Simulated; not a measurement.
# Bands by layer and vacuum level of bilayer T-MoS2

Wanted: the bands by layer, the work function or ionisation potential, and valence spectra of bilayer T-MoS2.

Method: DFT, PBE, plane-wave PAW, default files, scalar-relativistic.

**1. Set-up**

The cell holds 6 atoms: 4 S and 2 Mo. Cell: a = 3.171 Å, b = 3.171 Å, c = 24.172 Å, α = 90.0°, β = 90.0°, γ = 120.0°. It derives from MoS2. How the cell was made: sheets cut from a layered crystal; 2 sheets. Regions: L1, 1 atom (1 S); L2, 1 atom (1 Mo); L3, 1 atom (1 S); rest, 3 atoms (2 S and 1 Mo). Vacuum lies along c.

**2. Relaxing the atoms**

The cut or typed positions aren't at rest, and spectra shift with geometry, so the relaxation comes first. A dispersion term is on, which sets the spacing of the sheets.

File input.yaml:

```yaml
crystal:
  lattice:
    - [3.171, 0.0, 0.0]
    - [-1.5855, 2.746166555, 0.0]
    - [0.0, 0.0, 24.172495]
  atoms:
    - { symbol: S, position: [0.0, 0.0, 0.689730001] }
    - { symbol: Mo, position: [0.333333333, 0.666666667, 0.626486667] }
    - { symbol: S, position: [0.666666667, 0.333333333, 0.563243334] }
    - { symbol: S, position: [0.333333333, 0.666666667, 0.436756666] }
    - { symbol: Mo, position: [0.666666667, 0.333333333, 0.373513333] }
    - { symbol: S, position: [0.0, 0.0, 0.310269999] }
kpoints:
  mp_grid: { grid: [12, 12, 1] }
scf:
  occupations: { method: fermi_dirac, width: 0.02 }
  n_extra_bands: 8
hamiltonian:
  xc: pbe
  pseudopotentials: { kind: paw }
  dispersion: d3bj
output:
  forces: true
  write_potential: true
  volumetric_format: []
relax:
  f_tol: 0.03
  max_steps: 45
  cell: { fix: [c, alpha, beta] }
```

Run with:

```console
> dft run input.yaml --threads 2 --pin off --max-ram 4096MiB --backend cpu --events-out ev --progress --plain --runs-dir out
```

Numbers of over 12 decimals in the logs are rounded to 6 here.

The log of the run:

```text
scf.n_extra_bands = 8 over 26 filled bands (N_el = 52.0): the run solves 34 bands
Engine: dft, x86_64-unknown-linux-gnu
Pseudopotentials: kind: paw
Pseudopotential: S, paw, valence charge 6, recommended cutoff 420 eV (normal), S.paw
Pseudopotential: Mo, paw, valence charge 14, recommended cutoff 420 eV (normal), Mo.paw
Functional definition: PBE
  parameter kappa = 0.804
  parameter beta = 0.066725
  exchange = pbe_x(kappa = kappa, mu = beta*pi^2/3)
  correlation = pbe_c(beta = beta)
Crystal: 6 atoms, lattice volume = 210.496 Å³
Basis set: ecut = 420 eV, 4113 PW (Γ), exchange–correlation on 48×48×324 points (8 copies of the dense FFT grid, shifted against one another)
Bands: 34, of which v1, the nominal top of the filled ones, is band 26 counted from 1 (25 counted from 0)
Symmetry: 12 space group operations
Space group: P-3m1 (ITA 164), of the structure as read, at distance tolerance 5.9e-5 Å
k-points: 19 of 144
Non-local potential: S, projectors of the file, l = 0: 2, l = 1: 2, l = 2: 2
Non-local potential: Mo, projectors of the file, l = 0: 3, l = 1: 2, l = 2: 2, l = 3: 1
PAW form: soft (Blöchl's): semilocal exchange-correlation on the pseudo side does not see the compensation charge
PAW one-centre angular grid: S, 110 points (default); XC on 64 Gauss nodes
PAW one-centre angular grid: Mo, 590 points (default); XC on 64 Gauss nodes
Initial density: superposition of atomic densities (neutral atoms: chi_scale 0, normalization atom), corrected by the library's trained network
Initial wavefunctions: pseudopotential atomic-orbital guess
Functional: x = pbe(κ = 0.804, μ = 0.219515), c = pbe(β = 0.066725)
SCF iter   1: F=—  HF=-13526.032191 eV  |F-HF|=—  |Δ(HF+E_count)|=         —  Δρ=4.45e-3  dr2=3.33e-2  ethr=1.77e-3  ⟨swp⟩=11.4  Hψ=3754  notcnv=0
preconditioner: auto → LDOS  [metal: Δε(μ)=0.007 eV  Ē_g=8.098 eV  σ=0.020 eV  W_gap=0.09  n_scr=16 (ndim 8)  ℏωp=15.4 eV  f_vac=0.485  D(μ)=4.94/eV (n_scr^D=14)  β→1.0]
SCF iter   2: F=—  HF=-13526.028157 eV  |F-HF|=—  |Δ(HF+E_count)|=   4.03e-3  Δρ=2.11e-3  dr2=7.57e-3  ethr=6.40e-5  ⟨swp⟩=3.4  Hψ=1595  notcnv=0  defer=48
SCF iter   3: F=—  HF=-13526.025796 eV  |F-HF|=—  |Δ(HF+E_count)|=   2.36e-3  Δρ=3.48e-4  dr2=5.06e-4  ethr=1.46e-5  ⟨swp⟩=2.0  Hψ=1149  notcnv=0  defer=48
SCF iter   4: F=—  HF=-13526.025735 eV  |F-HF|=—  |Δ(HF+E_count)|=   6.07e-5  Δρ=1.06e-4  dr2=5.14e-5  ethr=9.74e-7  ⟨swp⟩=3.3  Hψ=1287  notcnv=0  defer=48
SCF iter   5: F=—  HF=-13526.025734 eV  |F-HF|=—  |Δ(HF+E_count)|=   4.16e-7  Δρ=2.58e-5  dr2=8.09e-6  ethr=9.89e-8  ⟨swp⟩=2.4  Hψ=944  notcnv=0  defer=48
SCF iter   6: F=—  HF=-13526.025735 eV  |F-HF|=—  |Δ(HF+E_count)|=   3.34e-7  Δρ=8.03e-6  dr2=5.65e-7  ethr=1.56e-8  ⟨swp⟩=2.3  Hψ=802  notcnv=0  defer=48
SCF iter   7: F=-13526.025735 eV  HF=-13526.025735 eV  |F-HF|=1.03e-8  |Δ(HF+E_count)|=   1.27e-7  Δρ=2.90e-6  dr2=3.99e-8  ethr=1.92e-10  ⟨swp⟩=11.2  Hψ=4927  notcnv=0
SCF 1 converged in 7 iterations: F = -13526.025735 eV  dr2 = 3.99e-8
  greatest PAW one-centre occupation: 0.998 electrons in one spin orbital (limit 2), on the Mo atom at site 4 (counted from 0), in its partial waves of l = 0
relax step   1: F+E_penalty+E_count = -13526.02573492 eV  Δ(F+E_penalty+E_count) = +0.000e0 eV  max|allowed force component| = 1.022e0 eV/Å  Δτ_max = 0.0000 Å  P = +2.354 GPa  Ω = 210.496 Å³  fix = [c, alpha, beta]  reactions: c +3.997 GPa  (7 SCF iters, dr2 threshold 1.00e-7 eV, accepted)
Crystal: 6 atoms, lattice volume = 204.906 Å³
Basis set: ecut = 420 eV, 3969 PW (Γ), exchange–correlation on 48×48×324 points (8 copies of the dense FFT grid, shifted against one another)
Initial density: handed on by an earlier stage of this run
Initial wavefunctions: those handed on with the density
iter 1 solved again at ethr=4.14e-4 eV; its pass at ethr=3.10e-3 eV (dr2=2.15e-1 eV) is discarded
SCF iter   1: F=—  HF=-13526.214971 eV  |F-HF|=—  |Δ(HF+E_count)|=         —  Δρ=1.00e-2  dr2=1.99e-1  ethr=4.14e-4  ⟨swp⟩=2.4  Hψ=3916  notcnv=0
preconditioner: auto → LDOS  [metal: Δε(μ)=0.031 eV  Ē_g=7.965 eV  σ=0.020 eV  W_gap=0.35  n_scr=16 (ndim 8)  ℏωp=15.6 eV  f_vac=0.486  D(μ)=4.18/eV (n_scr^D=14)  β→1.0]
SCF iter   2: F=—  HF=-13526.191837 eV  |F-HF|=—  |Δ(HF+E_count)|=   2.31e-2  Δρ=4.40e-3  dr2=7.61e-2  ethr=3.82e-4  ⟨swp⟩=3.0  Hψ=1394  notcnv=0
SCF iter   3: F=—  HF=-13526.173605 eV  |F-HF|=—  |Δ(HF+E_count)|=   1.82e-2  Δρ=1.44e-3  dr2=6.14e-3  ethr=1.46e-4  ⟨swp⟩=3.0  Hψ=1396  notcnv=0
SCF iter   4: F=—  HF=-13526.171575 eV  |F-HF|=—  |Δ(HF+E_count)|=   2.03e-3  Δρ=2.39e-4  dr2=2.16e-4  ethr=1.18e-5  ⟨swp⟩=2.8  Hψ=1356  notcnv=0
SCF iter   5: F=—  HF=-13526.171646 eV  |F-HF|=—  |Δ(HF+E_count)|=   7.15e-5  Δρ=5.98e-5  dr2=2.75e-5  ethr=4.16e-7  ⟨swp⟩=2.7  Hψ=1221  notcnv=0
SCF iter   6: F=-13526.171648 eV  HF=-13526.171648 eV  |F-HF|=2.57e-7  |Δ(HF+E_count)|=   1.42e-6  Δρ=1.48e-5  dr2=5.52e-7  ethr=1.15e-9  ⟨swp⟩=10.9  Hψ=5782  notcnv=0
SCF 2 converged in 6 iterations: F = -13526.171648 eV  dr2 = 5.52e-7
relax step   2: F+E_penalty+E_count = -13526.17164798 eV  Δ(F+E_penalty+E_count) = -1.459e-1 eV  max|allowed force component| = 2.332e-1 eV/Å  Δτ_max = 0.1908 Å  P = -0.539 GPa  Ω = 204.906 Å³  energy of the carried Pulay correction = +3.451e-4 eV  fix = [c, alpha, beta]  reactions: c -0.961 GPa  (6 SCF iters, dr2 threshold 6.00e-7 eV, accepted)
Crystal: 6 atoms, lattice volume = 205.933 Å³
Basis set: ecut = 420 eV, 4005 PW (Γ), exchange–correlation on 48×48×324 points (8 copies of the dense FFT grid, shifted against one another)
iter 1 solved again at ethr=1.60e-5 eV; its pass at ethr=3.10e-3 eV (dr2=8.35e-3 eV) is discarded
SCF iter   1: F=—  HF=-13526.179213 eV  |F-HF|=—  |Δ(HF+E_count)|=         —  Δρ=2.24e-3  dr2=8.75e-3  ethr=1.60e-5  ⟨swp⟩=3.5  Hψ=3671  notcnv=0
preconditioner: auto → LDOS  [metal: Δε(μ)=0.021 eV  Ē_g=7.955 eV  σ=0.020 eV  W_gap=0.25  n_scr=16 (ndim 8)  ℏωp=15.5 eV  f_vac=0.485  D(μ)=3.56/eV (n_scr^D=12)  β→1.0]
SCF iter   2: F=—  HF=-13526.178295 eV  |F-HF|=—  |Δ(HF+E_count)|=   9.19e-4  Δρ=9.65e-4  dr2=3.88e-3  ethr=1.60e-5  ⟨swp⟩=2.8  Hψ=1354  notcnv=0
SCF iter   3: F=—  HF=-13526.177336 eV  |F-HF|=—  |Δ(HF+E_count)|=   9.59e-4  Δρ=2.92e-4  dr2=2.54e-4  ethr=7.46e-6  ⟨swp⟩=2.0  Hψ=1248  notcnv=0
SCF iter   4: F=—  HF=-13526.177326 eV  |F-HF|=—  |Δ(HF+E_count)|=   9.95e-6  Δρ=4.76e-5  dr2=1.05e-5  ethr=4.89e-7  ⟨swp⟩=2.6  Hψ=1181  notcnv=0
SCF iter   5: F=—  HF=-13526.177325 eV  |F-HF|=—  |Δ(HF+E_count)|=   9.50e-7  Δρ=1.25e-5  dr2=1.45e-6  ethr=2.03e-8  ⟨swp⟩=3.1  Hψ=1151  notcnv=0
SCF iter   6: F=-13526.177325 eV  HF=-13526.177325 eV  |F-HF|=5.40e-8  |Δ(HF+E_count)|=   1.90e-7  Δρ=3.32e-6  dr2=3.14e-8  ethr=1.15e-9  ⟨swp⟩=11.0  Hψ=4984  notcnv=0
SCF 3 converged in 6 iterations: F = -13526.177325 eV  dr2 = 3.14e-8
relax step   3: F+E_penalty+E_count = -13526.17732520 eV  Δ(F+E_penalty+E_count) = -5.677e-3 eV  max|allowed force component| = 2.765e-2 eV/Å  Δτ_max = 0.0394 Å  P = -0.084 GPa  Ω = 205.933 Å³  energy of the carried Pulay correction = +2.810e-4 eV  fix = [c, alpha, beta]  reactions: c -0.075 GPa  (6 SCF iters, dr2 threshold 6.00e-7 eV, accepted)
[...]
relax step   4: F+E_penalty+E_count = -13526.17789939 eV  Δ(F+E_penalty+E_count) = -5.742e-4 eV  max|allowed force component| = 1.028e-2 eV/Å  Δτ_max = 0.0205 Å  P = +0.007 GPa  Ω = 205.655 Å³  energy of the carried Pulay correction = +2.983e-4 eV  fix = [c, alpha, beta]  reactions: c +0.032 GPa  (7 SCF iters, dr2 threshold 1.95e-8 eV, accepted)
Initial wavefunctions: pseudopotential atomic-orbital guess (no wavefunctions were taken with the density)
iter 1 solved again at ethr=3.42e-8 eV; its pass at ethr=3.10e-3 eV (dr2=1.78e-5 eV) is discarded
SCF iter   1: F=—  HF=-13526.177543 eV  |F-HF|=—  |Δ(HF+E_count)|=         —  Δρ=2.38e-5  dr2=1.67e-7  ethr=3.42e-8  ⟨swp⟩=5.1  Hψ=6300  notcnv=0
preconditioner: auto → LDOS  [metal: Δε(μ)=0.024 eV  Ē_g=7.968 eV  σ=0.020 eV  W_gap=0.28  n_scr=16 (ndim 8)  ℏωp=15.5 eV  f_vac=0.486  D(μ)=3.71/eV (n_scr^D=12)  β→1.0]
SCF iter   2: F=—  HF=-13526.177611 eV  |F-HF|=—  |Δ(HF+E_count)|=   6.75e-5  Δρ=3.57e-6  dr2=1.43e-8  ethr=3.21e-10  ⟨swp⟩=2.5  Hψ=1234  notcnv=0
SCF iter   3: F=—  HF=-13526.177611 eV  |F-HF|=—  |Δ(HF+E_count)|=   5.44e-9  Δρ=1.22e-6  dr2=3.41e-9  ethr=2.75e-11  ⟨swp⟩=2.7  Hψ=1241  notcnv=0
SCF iter   4: F=—  HF=-13526.177611 eV  |F-HF|=—  |Δ(HF+E_count)|=   1.23e-9  Δρ=1.93e-7  dr2=1.03e-10  ethr=6.56e-12  ⟨swp⟩=3.0  Hψ=1311  notcnv=0
SCF iter   5: F=-13526.177611 eV  HF=-13526.177611 eV  |F-HF|=5.82e-11  |Δ(HF+E_count)|=  1.64e-11  Δρ=6.05e-8  dr2=9.02e-12  ethr=1.00e-12  ⟨swp⟩=9.2  Hψ=3772  notcnv=0
SCF 5 converged in 5 iterations: F = -13526.177611 eV  dr2 = 9.02e-12
relax step   5: F+E_penalty+E_count = -13526.17761064 eV  Δ(F+E_penalty+E_count) = +2.888e-4 eV  max|allowed force component| = 1.028e-2 eV/Å  Δτ_max = 0.0000 Å  P = +0.007 GPa  Ω = 205.655 Å³  fix = [c, alpha, beta]  reactions: c +0.032 GPa  stress off target by 5.44e-3 GPa on what of the cell is left free  SCF on the basis re-selected at this cell (its energy is not comparable with the rows above)  (5 SCF iters)
basis re-selected at this cell: Δ(F+E_penalty+E_count) = +2.888e-4 eV, ΔP = -0.000 GPa vs the last step (what re-selecting the basis moved, of the pressure what is left beyond the Pulay correction that the steps carried, after the strain that the cell walked since its last selection, with what the two solves' SCF thresholds leave and, on support functions, any second-order correction that the steps lacked; it is no m [...]
SCF converged after 5 iterations
Free energy (F): -13526.177611 eV
Harris-Foulkes:  -13526.177611 eV  (|F-HF|=5.82e-11)
Internal energy: -13526.173039 eV  (E = F + TS)
E sigma→0 (E₀):  -13526.175325 eV
Entropy (-TS):   -0.004572 eV (-0.762 meV/atom)
Fermi energy:    3.320578 eV
--- Per-component energies (eV) ---
  E_band       = -714.392587
  E_kinetic    = 1312.153695
  E_local      = -37418.183507  (includes V_loc(G=0)·N_el)
  E_nonlocal   = 399.105679
  E_hartree    = 18054.468150
  E_xc         = -756.584406
  E_vxc        = -809.487286  (∫ρ·V_xc dr)
  E_paw        = -8803.219426  (= ΣΔE_a)
  E_vpaw       = -306.917533  (= ΣTr[D̂ρ^β])
  E_aug_tail   = 0.000085  (compensation charges beyond the density's cutoff)
  E_ewald      = 13688.394628
  E_disp       = -2.307938  (pairwise vdW)
  E_smearing   = -0.004572  (= −TS)
  E_closure    = -0.000000  (closes the sum)
  Σ components = -13526.177611   (vs F -13526.177611, Δ=0.00e0)
--- Forces (eV/Å), atoms counted from 1 ---
  atom   1  S     -0.00000000    -0.00000000     0.00252462
  atom   2  Mo     0.00000000    -0.00000000     0.01028419
  atom   3  S      0.00000000     0.00000000    -0.00961465
  atom   4  S     -0.00000000    -0.00000000     0.00961465
  atom   5  Mo     0.00000000     0.00000000    -0.01028419
  atom   6  S      0.00000000     0.00000000    -0.00252462
  max |Σ_I F_I| component: 1.04e-17 eV/Å
--- Stress (GPa, compression-positive) ---
       -0.005438      -0.000000      -0.000000
       -0.000000      -0.005438      -0.000000
        0.000000       0.000000       0.032018
  P = ⅓ Tr σ = 0.0070 GPa (0.070 kbar)
--- Band table (eV; the first three rows and the last of 19) ---
  k-point 0: bands = [... 22 lower, 2.4999, 2.5133, 2.5133, 2.9403, 3.2312, 3.2312, 3.3431, 3.3431, ... 4 higher]
  k-point 1: bands = [... 22 lower, 2.1005, 2.1476, 2.1485, 2.7079, 3.4516, 3.5873, 3.6512, 3.6937, ... 4 higher]
  k-point 2: bands = [... 22 lower, 1.6272, 1.6945, 2.0557, 2.4026, 3.5727, 3.9523, 3.9734, 4.1042, ... 4 higher]
  k-point 18: bands = [... 22 lower, -0.1223, -0.1223, 3.4932, 3.7831, 3.7831, 4.0077, 4.3835, 4.3835, ... 4 higher]
--- Relaxed structure (4 steps of the walk, 4 accepted, 1 SCFs on fresh bases) ---
  F+E_penalty+E_count = -13526.17761064 eV   max|allowed force component| = 1.028e-2 eV/Å   (the final SCF, on the basis selected at the relaxed cell)
  cell:  # Å, volume = 205.6548 Å³
    - [3.134320, 0, 0]
    - [-1.567160, 2.714401, 0]
    - [0, 0, 24.172495]
  atoms:
    - { symbol: S, position: [-4.0496017516405966e-19, 0, 0.689012] }
    - { symbol: Mo, position: [0.333333, 0.666667, 0.622606] }
    - { symbol: S, position: [0.666667, 0.333333, 0.556129] }
    - { symbol: S, position: [0.333333, 0.666667, 0.443871] }
    - { symbol: Mo, position: [0.666667, 0.333333, 0.377394] }
    - { symbol: S, position: [4.049601751641687e-19, 0, 0.310988] }
```

Wall time 37 s (2 threads of AMD EPYC 7571, shared host); peak memory 0.59 GiB; 72 s of CPU time.

Step by step:

```csv
step,energy less that of the first step (eV),largest force component (eV/Å),pressure (GPa),volume (Å³)
1,0.0000,1.0222,2.35,210.50
2,-0.1459,0.2332,-0.54,204.91
3,-0.1516,0.0277,-0.08,205.93
4,-0.1522,0.0103,0.01,205.65
5*,-0.1519,0.0103,0.01,205.65
```

Relaxation steps marked * repeat the geometry before them on a plane-wave basis chosen anew for their cell, so energy and pressure can jump there.

The run keeps the 12 symmetry operations that it works with, so distortions that break them were not tested.

```
cell as run  before  after  change
      a (Å)   3.171  3.134  -1.2 %
      b (Å)   3.171  3.134  -1.2 %
```

The atoms that moved most (Å, along periodic axes as changes of fractional coordinates times the final cell, across vacuum about the mean position):

| atom | dx | dy | dz | length |
| --- | --- | --- | --- | --- |
| S4 | 0.000 | 0.000 | 0.172 | 0.172 |
| S3 | 0.000 | 0.000 | -0.172 | 0.172 |
| Mo5 | 0.000 | 0.000 | 0.094 | 0.094 |
| Mo2 | 0.000 | 0.000 | -0.094 | 0.094 |
| S1 | 0.000 | 0.000 | -0.017 | 0.017 |
| S6 | 0.000 | 0.000 | 0.017 | 0.017 |

The relaxed structure:

```xyz
6
Lattice="3.1343 0.0000 0.0000 -1.5672 2.7144 0.0000 0.0000 0.0000 24.1725" Properties=species:S:1:pos:R:3
S     0.0000    0.0000   16.6551
Mo    0.0000    1.8096   15.0499
S     1.5672    0.9048   13.4430
S     0.0000    1.8096   10.7295
Mo    1.5672    0.9048    9.1226
S     0.0000    0.0000    7.5173
```

This step gave:

* free energy: -13526.1776 eV
* energy at zero smearing: -13526.1753 eV
* smearing term TS: 0.004572 eV
* Fermi energy: 3.321 eV
* symmetry operations: 12
* pressure: 0.007048 GPa
* work function, upper face: 5.120 eV
* work function, lower face: 5.120 eV

The relaxation ends with a largest force component of 0.010 eV/Å.

**3. Bands by layer**

This is the main run. States are solved along the surface zone's path and weighed by where they lie along the normal, since photoemission sees the top layers.

File input.yaml:

```yaml
crystal:
  lattice:
    - [3.1343202933, 0.0, 0.0]
    - [-1.5671601467, 2.7144009976, 0.0]
    - [0.0, 0.0, 24.172495]
  atoms:
    - { symbol: S, position: [0.0, 0.0, 0.6890122594] }
    - { symbol: Mo, position: [0.3333333333, 0.6666666667, 0.6226055191] }
    - { symbol: S, position: [0.6666666667, 0.3333333333, 0.5561285822] }
    - { symbol: S, position: [0.3333333333, 0.6666666667, 0.4438714178] }
    - { symbol: Mo, position: [0.6666666667, 0.3333333333, 0.3773944809] }
    - { symbol: S, position: [0.0, 0.0, 0.3109877406] }
kpoints:
  mp_grid: { grid: [12, 12, 1] }
scf:
  occupations: { method: fermi_dirac, width: 0.02 }
  n_extra_bands: 8
hamiltonian:
  xc: pbe
  pseudopotentials: { kind: paw }
output:
  forces: true
  write_potential: true
  volumetric_format: []
  efg: { contact_densities: true }
  dos:
    projected: true
    de: 0.05
    e_range: [-30, 12]
    method: { smearing: { sigma: 0.12, scheme: gaussian } }
  eigenstates:
    kpoints:
      - [0.33333333, 0.33333333, 0.0]
      - [0.31666667, 0.31666667, 0.0]
      - [0.3, 0.3, 0.0]
      - [0.28333333, 0.28333333, 0.0]
      - [0.26666667, 0.26666667, 0.0]
      - [0.25, 0.25, 0.0]
      # [... 40 more points ...]
      - [0.36666667, 0.26666667, 0.0]
      - [0.35, 0.3, 0.0]
    e_range: [-8.0, 6.0]
    unfold:
      supercell_matrix: [[1, 0, 0], [0, 1, 0], [0, 0, 1]]
      layers:
        axis: 3
        edges: [0.144793, 0.405135, 0.452567, 0.547433, 0.594865, 0.855207]
```

The log of the run:

```text
[...]
Mo: output.efg is read without spin–orbit coupling, which moves field gradients at and beside such atoms by some per cent and up to a factor of two; PAW files take it under magnetization.noncollinear and magnetization.spin_orbit
[...]
Crystal: 6 atoms, lattice volume = 205.655 Å³
Basis set: ecut = 420 eV, 4005 PW (Γ), exchange–correlation on 48×48×324 points (8 copies of the dense FFT grid, shifted against one another)
Bands: 34, of which v1, the nominal top of the filled ones, is band 26 counted from 1 (25 counted from 0)
Symmetry: 12 space group operations
[...]
k-points: 19 of 144
[...]
SCF iter   1: F=—  HF=-13523.874799 eV  |F-HF|=—  |Δ(HF+E_count)|=         —  Δρ=3.57e-3  dr2=6.76e-2  ethr=1.77e-3  ⟨swp⟩=10.6  Hψ=3643  notcnv=0
[...]
SCF iter   6: F=-13523.869673 eV  HF=-13523.869673 eV  |F-HF|=1.33e-7  |Δ(HF+E_count)|=   1.40e-6  Δρ=6.09e-6  dr2=6.67e-8  ethr=1.92e-10  ⟨swp⟩=17.5  Hψ=6148  notcnv=0
SCF 1 converged in 6 iterations: F = -13523.869673 eV  dr2 = 6.67e-8
[...]
NSCF: frozen V_eff on 48 k-points
WARN: The output density's exchange-correlation potential varies sharply where the density is thin. Do not read a vacuum level from v_tot or v_xc, or from such a field of the output density. On a cell that repeats whose density bears no net charge and no dipole along the vacuum's axis use v_es (v_loc + v_h of the components); under efield.dipole_correction with no amplitude use v_es + v_field, which holds any externa [...]
SCF converged after 6 iterations
Free energy (F): -13523.869673 eV
[...]
Internal energy: -13523.865101 eV  (E = F + TS)
E sigma→0 (E₀):  -13523.867387 eV
Entropy (-TS):   -0.004572 eV (-0.762 meV/atom)
Fermi energy:    3.320717 eV
[...]
--- Forces (eV/Å), atoms counted from 1 ---
  atom   1  S     -0.00000000     0.00000000     0.12469689
  atom   2  Mo     0.00000000     0.00000000     0.09948694
  atom   3  S      0.00000000    -0.00000000     0.00952987
  atom   4  S      0.00000000     0.00000000    -0.00952987
  atom   5  Mo    -0.00000000    -0.00000000    -0.09948694
  atom   6  S      0.00000000    -0.00000000    -0.12469689
  max |Σ_I F_I| component: 1.39e-17 eV/Å
--- PAW observables at the nuclei: V_zz in 10²¹ V/m², potentials from the cell's mean, atoms counted from 1 ---
  atom   1  S  V_zz =    -5.735691   η = 0.0000   by run symmetry: allowed
            electrostatic potential = -1628.246863 V   contact ρ = 19771.903249 e/Å³
  atom   2  Mo V_zz =    -9.222814   η = 0.0000   by run symmetry: allowed
            electrostatic potential = -6342.737071 V   contact ρ = 595254.058180 e/Å³
  atom   3  S  V_zz =    -3.987380   η = 0.0000   by run symmetry: allowed
            electrostatic potential = -1628.206696 V   contact ρ = 19772.521891 e/Å³
  atom   4  S  V_zz =    -3.987380   η = 0.0000   by run symmetry: allowed
            electrostatic potential = -1628.206696 V   contact ρ = 19772.521891 e/Å³
  atom   5  Mo V_zz =    -9.222814   η = 0.0000   by run symmetry: allowed
            electrostatic potential = -6342.737071 V   contact ρ = 595254.058180 e/Å³
  atom   6  S  V_zz =    -5.735691   η = 0.0000   by run symmetry: allowed
            electrostatic potential = -1628.246863 V   contact ρ = 19771.903249 e/Å³
--- Band table (eV; the first three rows and the last of 19) ---
  k-point 0: bands = [... 22 lower, 2.5000, 2.5134, 2.5134, 2.9405, 3.2314, 3.2314, 3.3433, 3.3433, ... 4 higher]
  k-point 1: bands = [... 22 lower, 2.1006, 2.1478, 2.1487, 2.7080, 3.4518, 3.5874, 3.6514, 3.6939, ... 4 higher]
  k-point 2: bands = [... 22 lower, 1.6273, 1.6946, 2.0559, 2.4028, 3.5729, 3.9525, 3.9736, 4.1043, ... 4 higher]
  k-point 18: bands = [... 22 lower, -0.1221, -0.1221, 3.4934, 3.7832, 3.7832, 4.0078, 4.3836, 4.3836, ... 4 higher]
```

It took 25 s on 2 threads; peak memory 0.61 GiB.

In the SCF lines HF is the Harris–Foulkes energy and dr2 the Hartree energy of the density residual, in eV; the loop may stop once dr2 is under the threshold and the program's other checks hold. Hψ counts applications of the Hamiltonian.

This step gave:

```yaml
free_energy: -13523.8697 eV
energy_at_zero_smearing: -13523.8674 eV
zero_of_energy: Fermi level
share_of_occupied_states_in_no_projected_shell: 0.0107 of the occupied states in the window
dos_at_the_fermi_level: 2.513 states/eV/cell
work_function_upper_face: 5.119 eV
work_function_lower_face: 5.119 eV
```

(Continued in part 2 of 3.)

[Logs are printed without paths, hosts, clocks, repeated set-up lines and the standing remarks that a program may print on its own settings, such as how far it seeks lower states.]

[Hosts, paths, dates, database ids (printed as entryN), source tags and the programs' standing remarks are cut or masked in the printed files.]

[Maps of the electrostatic potential energy from the program leave out the sawtooth potential of an applied field or a dipole correction, so their vacuum need not be flat; work functions include it.]
